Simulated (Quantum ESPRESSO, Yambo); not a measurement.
# Excitons of InP (F-43m): kernels and approximations, part 2 of 4

Wanted: excitons and ε₂ of InP (F-43m), with cost.

Quantum ESPRESSO 7.5 and Yambo 5.3.0; PBE and many-body steps on it, plane waves. Known limits of the many-body steps: not at the basis limit; mesh may overstate the screening; no spin-orbit coupling; coarse k mesh; bindings not settled in the k mesh.

So far. Step 4 (Screening and self-energy, 4×4×4 mesh, 222 bands …): The gap on the mesh goes from 0.71 eV to 1.41 eV, a correction of +0.70 eV. Step 5 (Excitons): The lowest state lies at 1.360 eV, 0.047 eV under the direct gap.

The database entry behind the starting cell differs from later determinations by our own check (0.1 to 0.3 % short, probably kX units), so it need not match the best structure at ambient conditions.

## 6. Levels from G0W0

This step: Bethe-Salpeter equation on PBE with G0W0 levels, plane waves, norm-conserving pseudopotentials.

The input, bse4.in:

```
optics
bss
bse
em1s
dipoles
rim_cut
RandQpts= 1000000
RandGvec= 1 RL
Chimod= "HARTREE"
BSKmod= "SEX"
BSEmod= "resonant"
BSSmod= "d"
BSENGexx= 30 Ry
BSENGBlk= 6 Ry
% BSEQptR
 1 | 1 |
%
% BSEBands
 11 | 18 |
%
% BEnRange
 0 | 5 | eV
%
% BDmRange
 0.1 | 0.1 | eV
%
BEnSteps= 101
% BLongDir
 1 | 0 | 0 |
%
% BndsRnXs
 1 | 110 |
%
NGsBlkXs= 6 Ry
% LongDrXs
 1 | 1 | 1 |
%
KfnQPdb= "E < ./gw1/ndb.QP"
WRbsWF
```

Command:

```bash
> OMP_NUM_THREADS=1 mpirun -n 8 yambo -F bse4.in -J bse4,bse3_W -C bse4 > bse4.log
```

The log of the run:

```text
 Yambo, version 5.3.0

 [02] CORE Variables Setup
 =========================

  [... cell, symmetries and grids as in the set-up ...]

  [02.05] Energies & Occupations
  ==============================

  [X] === General ===
  [X] Electronic Temperature                        :  0.000000  0.000000 [eV K]
  [X] Bosonic    Temperature                        :  0.000000  0.000000 [eV K]
  [X] Finite Temperature mode                       : no
  [X] El. density                                   :  0.51656E+24 [cm-3]
  [X] Fermi Level                                   :  8.315509 [eV]

  [X] === Gaps and Widths ===
  [X] Conduction Band Min                           :  0.707977 [eV]
  [X] Valence Band Max                              :  0.000000 [eV]
  [X] Filled Bands                                  :  13
  [X] Empty Bands                                   :   14  222
  [X] Direct Gap                                    :  0.707977 [eV]
  [X] Direct Gap localized at k                     :  1
  [X] Indirect Gap                                  :  0.707977 [eV]
  [X] Indirect Gap between kpts                     :  1  1
  [X] Last valence band width                       :  2.910393 [eV]
  [X] 1st conduction band width                     :  3.584950 [eV]

 [03] Transferred momenta grid and indexing
 ==========================================

 IBZ Q-points                                      :   8
 BZ  Q-points                                      :   64

 K/Q-points units:
 rlu = crystal or reduced units; cc = cartesian coordinates; iku = interal k-units

 Q [1]          [rlu]:  0.000000  0.000000  0.000000
 Q [2]          [rlu]:  0.54193E-16  0.26437E-16  0.25000
 Q [3]          [rlu]: -0.10839E-15 -0.52875E-16 -0.50000
[...]
[K+QP] Valence Band Max                           : -0.861853E-4 [eV]
  [K+QP] Filled Bands                               :  13
  [K+QP] Empty Bands                                :   14  222
  [K+QP] Direct Gap                                 :  1.407113 [eV]
  [K+QP] Direct Gap localized at k                  :  1
  [K+QP] Indirect Gap                               :  1.407113 [eV]
  [K+QP] Indirect Gap between kpts                  :  1  1
  [K+QP] Last valence band width                    :  3.005425 [eV]
  [K+QP] 1st conduction band width                  :  3.423698 [eV]

  [coarse-grid] Minimum Bare Gap        [ev]:  0.707977
  [coarse-grid] Minimum Gap Correction  [ev]:  0.699137

  Eqp @ K [1]
  -115.0308  -73.5080  -73.5080  -73.5080  -14.2042  -14.2042  -14.2042  -14.0536
   -14.0536     -11.5185    -0.639401E-4   0.00000    -0.861853E-4   1.40703      4.90000      4.89992
    4.89994   9.24101  10.06245  10.06245  11.87724  11.87724  11.87724  14.57256
[...]
Eqp @ K [2]
[...]
Eqp @ K [3]
[...]
Eqp @ K [4]
[...]
Eqp @ K [5]
[...]
[... 2 further k-points ...]
  Eqp @ K [8]
[...]
6.84545  10.82441  11.89901  12.69519  12.70966  15.13486  17.36997  18.02075
   18.12333  18.24741  19.17273  19.65551  22.60154  24.57662  24.63566  25.08612

 [06] Dipoles
 ============

  [06.01] Setup: observables and procedures
  =========================================

  [WARNING] [r,Vnl^pseudo] included in position and velocity dipoles.

  [WARNING] In case H contains other non local terms, these are neglected

 [07] Static Dielectric Matrix
 =============================

    [08.01.05.02] Main kernel loop
    ==============================

    [08.01.05.03] Wave-Function Phases
    ==================================

    [BSE] WF phases found       :  52.79948 [o/o]

   [08.01.06] BSE solver(s) @q1
   ============================

   [SLK-Digonalization]  Pools        :  2
   [SLK-Digonalization]  BLACS grid   :  2  2

   [08.01.07] Diago Solver @q1
   ===========================

 [11] Game Over & Game summary
```

This step gave:

| Item | Value |
| --- | --- |
| transitions in the window | 960 |
| direct gap of the transition levels | 1.407 eV |
| lowest state | 1.361 eV |
| first strong exciton (over a fiftieth of the strongest listed) | 1.361 eV |
| binding of the lowest state below the direct gap | 0.04640 eV |
| Coulomb term of one mesh cell | 0.06748 eV |

The binding is 0.69 times the screened Coulomb term of one mesh cell (0.07 eV), so it is not shown settled.

The lowest state lies at 1.361 eV, 0.046 eV under the direct gap.

The program warns that the window of bands cuts a degenerate level, which breaks the symmetry of states and spectrum.

## 7. Triplet (no exchange term)

This step: Bethe-Salpeter equation on PBE with a scissors shift, plane waves, norm-conserving pseudopotentials.

bse5.in, as its differences from bse4.in of step 6:

```diff
@@ -12,3 +12,3 @@
 BSSmod= "d"
-BSENGexx= 30 Ry
+BSENGexx= 1 RL
 BSENGBlk= 6 Ry
@@ -37,3 +37,5 @@
 %
-KfnQPdb= "E < ./gw1/ndb.QP"
+% KfnQP_E
+ 0.699 | 1.0 | 1.0 |
+%
 WRbsWF
```

Command:

```bash
> OMP_NUM_THREADS=1 mpirun -n 8 yambo -F bse5.in -J bse5,bse3_W -C bse5 > bse5.log
```

The log of the run:

```text
 Yambo, version 5.3.0

 [02] CORE Variables Setup
 =========================

  [... cell, symmetries and grids as in the set-up ...]

  [02.05] Energies & Occupations
  ==============================

  [X] === General ===
  [X] Electronic Temperature                        :  0.000000  0.000000 [eV K]
  [X] Bosonic    Temperature                        :  0.000000  0.000000 [eV K]
  [X] Finite Temperature mode                       : no
  [X] El. density                                   :  0.51656E+24 [cm-3]
  [X] Fermi Level                                   :  8.315509 [eV]

  [X] === Gaps and Widths ===
  [X] Conduction Band Min                           :  0.707977 [eV]
  [X] Valence Band Max                              :  0.000000 [eV]
  [X] Filled Bands                                  :  13
  [X] Empty Bands                                   :   14  222
  [X] Direct Gap                                    :  0.707977 [eV]
  [X] Direct Gap localized at k                     :  1
  [X] Indirect Gap                                  :  0.707977 [eV]
  [X] Indirect Gap between kpts                     :  1  1
  [X] Last valence band width                       :  2.910393 [eV]
  [X] 1st conduction band width                     :  3.584950 [eV]

 [03] Transferred momenta grid and indexing
 ==========================================

 IBZ Q-points                                      :   8
 BZ  Q-points                                      :   64

 K/Q-points units:
 rlu = crystal or reduced units; cc = cartesian coordinates; iku = interal k-units

 Q [1]          [rlu]:  0.000000  0.000000  0.000000
 Q [2]          [rlu]:  0.54193E-16  0.26437E-16  0.25000
 Q [3]          [rlu]: -0.10839E-15 -0.52875E-16 -0.50000
[...]
[K+QP] Valence Band Max                           :  0.000000 [eV]
  [K+QP] Filled Bands                               :  13
  [K+QP] Empty Bands                                :   14  222
  [K+QP] Direct Gap                                 :  1.406977 [eV]
  [K+QP] Direct Gap localized at k                  :  1
  [K+QP] Indirect Gap                               :  1.406977 [eV]
  [K+QP] Indirect Gap between kpts                  :  1  1
  [K+QP] Last valence band width                    :  2.910393 [eV]
  [K+QP] 1st conduction band width                  :  3.584950 [eV]

  [coarse-grid] Minimum Bare Gap        [ev]:  0.707977
  [coarse-grid] Minimum Gap Correction  [ev]:  0.699000

  Eqp @ K [1]
  -115.0307  -73.5080  -73.5080  -73.5080  -14.2041  -14.2041  -14.2041  -14.0535
   -14.0535     -11.5184    -0.153546E-8 -0.152516E-8   0.00000      1.40698      4.78773      4.78773
    4.78773   9.29068  10.11211  10.11211  11.92691  11.92691  11.92691  14.62223
[...]
Eqp @ K [2]
[...]
Eqp @ K [3]
[...]
Eqp @ K [4]
[...]
Eqp @ K [5]
[...]
[... 2 further k-points ...]
  Eqp @ K [8]
[...]
6.90921  10.88438  11.95898  12.75516  12.76963  15.19483  17.42994  18.08072
   18.18330  18.30738  19.23270  19.71548  22.66151  24.63659  24.69563  25.14609

 [06] Dipoles
 ============

  [06.01] Setup: observables and procedures
  =========================================

  [WARNING] [r,Vnl^pseudo] included in position and velocity dipoles.

  [WARNING] In case H contains other non local terms, these are neglected

 [07] Static Dielectric Matrix
 =============================

    [08.01.05.02] Main kernel loop
    ==============================

    [08.01.05.03] Wave-Function Phases
    ==================================

    [BSE] WF phases found       :  52.79948 [o/o]

   [08.01.06] BSE solver(s) @q1
   ============================

   [SLK-Digonalization]  Pools        :  2
   [SLK-Digonalization]  BLACS grid   :  2  2

   [08.01.07] Diago Solver @q1
   ===========================

 [11] Game Over & Game summary
```

The lowest triplet lies at 1.333 eV; without spin-orbit coupling triplets are dark, so no spectrum is read.

The program warns that the window of bands cuts a degenerate level, which breaks the symmetry of states and spectrum.

## 8. Beyond Tamm-Dancoff

bse6.in, as its differences from bse5.in of step 7:

```diff
@@ -10,5 +10,5 @@
 BSKmod= "SEX"
-BSEmod= "resonant"
+BSEmod= "coupling"
 BSSmod= "d"
-BSENGexx= 1 RL
+BSENGexx= 30 Ry
 BSENGBlk= 6 Ry
```

Command:

```bash
> OMP_NUM_THREADS=1 mpirun -n 8 yambo -F bse6.in -J bse6,bse3_W -C bse6 > bse6.log
```

The log of the run:

```text
 Yambo, version 5.3.0

 [02] CORE Variables Setup
 =========================

  [... cell, symmetries and grids as in the set-up ...]

  [02.05] Energies & Occupations
  ==============================

  [X] === General ===
  [X] Electronic Temperature                        :  0.000000  0.000000 [eV K]
  [X] Bosonic    Temperature                        :  0.000000  0.000000 [eV K]
  [X] Finite Temperature mode                       : no
  [X] El. density                                   :  0.51656E+24 [cm-3]
[...]
[WARNING] In case H contains other non local terms, these are neglected

 [07] Static Dielectric Matrix
 =============================

    [08.01.05.02] Main kernel loop
    ==============================

    [08.01.05.03] Wave-Function Phases
    ==================================

    [BSE] WF phases found       :  52.79948 [o/o]

   [08.01.06] BSE solver(s) @q1
   ============================

   [SLK-Digonalization]  Pools        :  2
   [SLK-Digonalization]  BLACS grid   :  2  2

   [08.01.07] Diago Solver @q1
   ===========================

   [WARNING] Parallel non-herm diag not yet implemented. Switching to LK

 [11] Game Over & Game summary
```

This step gave:

```
transitions in the window                                      : 960
direct gap of the transition levels                            : 1.407 eV
lowest state                                                   : 1.358 eV
first strong exciton (over a fiftieth of the strongest listed) : 1.358 eV
binding of the lowest state below the direct gap               : 0.04888 eV
Coulomb term of one mesh cell                                  : 0.06748 eV
```

The binding is 0.72 times the screened Coulomb term of one mesh cell (0.07 eV), so it is not shown settled.

The lowest state lies at 1.358 eV, 0.049 eV under the direct gap.

The ε₂ has structure finer than the step of the table below, so its rows give means over 0.2 eV, whole bins alone (the curve runs from 0 to 5 eV). Peaks (eV: height): BSE 1.35: 116, 2.90: 92.8, 4.55: 55.2; no electron-hole interaction 1.40: 102, 3.05: 72.5.

Field along x; broadening 0.1 eV; transition window only. Limits: finite bands, cutoff and mesh; mesh may overstate the screening; no spin-orbit coupling; coarse k mesh; exciton not shown settled in the k mesh. Table of ε₂ by photon energy; means over each step:

```
photon energy (eV)    BSE  no electron-hole interaction
               0.2  0.427                         0.341
               0.4  0.971                         0.767
               0.6   1.85                          1.43
               0.8   3.66                          2.73
               1.0   9.08                          6.23
               1.2   39.9                          22.9
               1.4   85.5                          79.5
               1.6   20.0                          26.1
               1.8   6.70                          7.16
               2.0   3.96                          3.69
               2.2   3.55                          2.82
               2.4   4.78                          3.04
               2.6   10.6                          4.72
               2.8   48.4                          12.3
               3.0   57.5                          52.4
               3.2   15.4                          44.7
               3.4   5.45                          10.9
               3.6   3.21                          4.47
               3.8   2.75                          3.03
               4.0   3.36                          2.93
               4.2   6.45                          4.05
               4.4   25.5                          9.38
               4.6   46.9                          30.8
               4.8   22.3                          42.8
```

The program warns that the window of bands cuts a degenerate level, which breaks the symmetry of states and spectrum.

## 9. Finite momentum (q 2)

The input, bse7.in:

```
optics
bss
bse
em1s
dipoles
rim_cut
RandQpts= 1000000
RandGvec= 1 RL
Chimod= "HARTREE"
BSKmod= "SEX"
BSEmod= "resonant"
BSSmod= "d"
BSENGexx= 30 Ry
BSENGBlk= 6 Ry
% BSEQptR
 2 | 2 |
%
% BSEBands
 11 | 18 |
%
% BEnRange
 0 | 4 | eV
%
% BDmRange
 0.1 | 0.1 | eV
%
BEnSteps= 81
% BLongDir
 1 | 0 | 0 |
%
% BndsRnXs
 1 | 110 |
%
NGsBlkXs= 6 Ry
% LongDrXs
 1 | 1 | 1 |
%
% KfnQP_E
 0.699 | 1.0 | 1.0 |
%
WRbsWF
```

Command:

```bash
> OMP_NUM_THREADS=1 mpirun -n 8 yambo -F bse7.in -J bse7,bse3_W -C bse7 > bse7.log
```

The log of the run:

```text
 Yambo, version 5.3.0

 [02] CORE Variables Setup
 =========================

  [... cell, symmetries and grids as in the set-up ...]

  [02.05] Energies & Occupations
  ==============================

  [X] === General ===
  [X] Electronic Temperature                        :  0.000000  0.000000 [eV K]
  [X] Bosonic    Temperature                        :  0.000000  0.000000 [eV K]
  [X] Finite Temperature mode                       : no
  [X] El. density                                   :  0.51656E+24 [cm-3]
[...]
=========================================

  [WARNING] [r,Vnl^pseudo] included in position and velocity dipoles.

  [WARNING] In case H contains other non local terms, these are neglected

 [07] Static Dielectric Matrix
 =============================

    [08.01.05.02] Main kernel loop
    ==============================

    [08.01.05.03] Wave-Function Phases
    ==================================

    [BSE] WF phases found       :  52.79948 [o/o]

   [08.01.06] BSE solver(s) @q2
   ============================

   [SLK-Digonalization]  Pools        :  2
   [SLK-Digonalization]  BLACS grid   :  2  2

   [08.01.07] Diago Solver @q2
   ===========================

 [11] Game Over & Game summary
```

This step gave:

```
transitions in the window                                      : 960
lowest state                                                   : 1.916 eV
first strong exciton (over a fiftieth of the strongest listed) : 2.466 eV
```

The lowest state lies at 1.916 eV.

Longitudinal response along q; broadening 0.1 eV; transition window only; momentum transfer q number 2. Limits: finite bands, cutoff and mesh; mesh may overstate the screening; no spin-orbit coupling; coarse k mesh; exciton not shown settled in the k mesh. ε₂ against photon energy; read off at these points:

```
photon energy (eV)     BSE  no electron-hole interaction
              0.00  0.0356                        0.0313
              0.10  0.0369                        0.0324
              0.20  0.0384                        0.0336
              0.30  0.0399                        0.0348
              0.45  0.0424                        0.0367
              0.55  0.0442                        0.0381
              0.65  0.0461                        0.0396
              0.75  0.0482                        0.0412
              0.85  0.0504                        0.0429
              0.95  0.0528                        0.0448
              1.10  0.0568                        0.0478
              1.20  0.0598                        0.0500
              1.30  0.0631                        0.0524
              1.40  0.0667                        0.0550
              1.50  0.0707                        0.0579
              1.60  0.0752                        0.0611
              1.75  0.0832                        0.0667
              1.85  0.0896                        0.0710
              1.95  0.0975                        0.0763
              2.05   0.108                        0.0828
              2.15   0.122                        0.0919
              2.25   0.148                         0.107
              2.40   0.268                         0.172
              2.50   0.321                         0.244
              2.60   0.226                         0.178
              2.70   0.201                         0.148
              2.80   0.208                         0.147
              2.90   0.227                         0.155
              3.05   0.278                         0.180
              3.15   0.332                         0.204
              3.25   0.412                         0.239
              3.35   0.546                         0.290
              3.45   0.804                         0.375
              3.55    1.43                         0.542
              3.70    3.43                          1.33
              3.80    3.59                          1.82
              3.85    4.06                          2.16
              3.90    3.70                          2.47
              4.00    2.72                          1.78
```

The program warns that the window of bands cuts a degenerate level, which breaks the symmetry of states and spectrum.

(Part 2 of 4 ends here.)

[Paths, hosts, dates, memory and timing lines, banners, echoed tables and standing remarks are left out of the program output.]

[Logs are printed without paths, hosts, clocks, repeated set-up lines and the standing remarks that a program may print on its own settings, such as how far it seeks lower states.]

[Runs of the session that timed out or met a known fault of the program may be left out.]

[Hosts, paths, dates, database ids (printed as entryN), source tags and the programs' standing remarks are cut or masked in the printed files.]
